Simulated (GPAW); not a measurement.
# A resonance of the Mg K edge of MgSe (P6_3mc) against bond length

The cell was scaled uniformly, with the atoms at fixed fractional places, and the Mg K spectrum of atom 3 (4 Se at 2.57 Å (tetrahedral, site symmetry 3m) at V × 1) was computed each time (GPAW, LDA, full core hole (charged cell), 12-atom cell with 7.3 Å between holes, 3×3×3 k points, dipole transitions, Gaussian full width 0.9 eV up to 4 eV, rising linearly to 3.5 eV at 25 eV). One of the maxima over 12 eV that can be followed through the series is drawn at random; its energy counts from each run's own zero, the lowest empty level, and is refined by a parabola through three grid points.

| volume | nearest distance R (Å) | maximum (eV) |
| --- | --- | --- |
| V × 0.91 | 2.495 | 16.85 |
| V × 1 | 2.574 | 16.27 |
| V × 1.03 | 2.600 | ? |
| V × 1.09 | 2.649 | 15.78 |

**Question.** A scattering resonance should follow E = a + b/R². Fit this to the given rows and predict the maximum at V × 1.03.

With x = 1/R²: 0.16064, 0.15093 and 0.14251 Å⁻², mean 0.15136; the mean of E is 16.300 eV. Σ(x − x̄)(E − Ē) = 0.009719 and Σ(x − x̄)² = 0.0001646, so b = 59.0 eV Å² and a = 16.300 − 59.0 × 0.15136 = 7.36 eV. The line passes the given rows within 0.00 eV. At R = 2.600 Å, x = 0.14793 and E = 16.10 eV. The run gives 16.09 eV: the interpolation misses by +0.01 eV, against a total move of 1.07 eV over the series. The offset a shouldn't be read as the rule's energy origin: the zero itself moves with volume. Over so small a range of R any smooth trend fits this form. The mesh is coarse (0.35 Å⁻¹ between points), so small maxima may be mesh ripples. The structure is a computed Materials Project entry and may be a hypothetical form.

Measured cost of this study's runs, whether or not they are used above (GPAW, LDA, MgSe, cutoff 430 eV), all on 2 MPI ranks of Arm Neoverse V1, shared host:

| run | atoms | k-mesh | spectrum's k-mesh | empty bands | core hole | wall time |
| --- | --- | --- | --- | --- | --- | --- |
| SCF | 4 | 7×7×4 | – | – | – | 56 s |
| core-level spectrum | 12 | 2×2×2 | 3×3×3 | 190 | FCH | 8.1 min |
| core-level spectrum | 12 | 3×3×3 | 3×3×3 | 173 | FCH | 7.1 min |
| core-level spectrum | 12 | 2×2×2 | 3×3×3 | 196 | FCH | 8 min |
| core-level spectrum | 12 | 2×2×2 | 3×3×3 | 207 | FCH | 8.8 min |

[Hosts, paths, dates, database ids (printed as entryN), source tags and the programs' standing remarks are cut or masked in the printed files.]

[Lists of maxima count a maximum above −3 eV only where it reaches 4 % of the highest in the window and stands out from its surroundings by 2 % of it (1.5 % where it reaches 55 %); shoulders and weaker maxima are passed over, and of the rest the first, up to two pre-edge ones and the few strongest are named.]
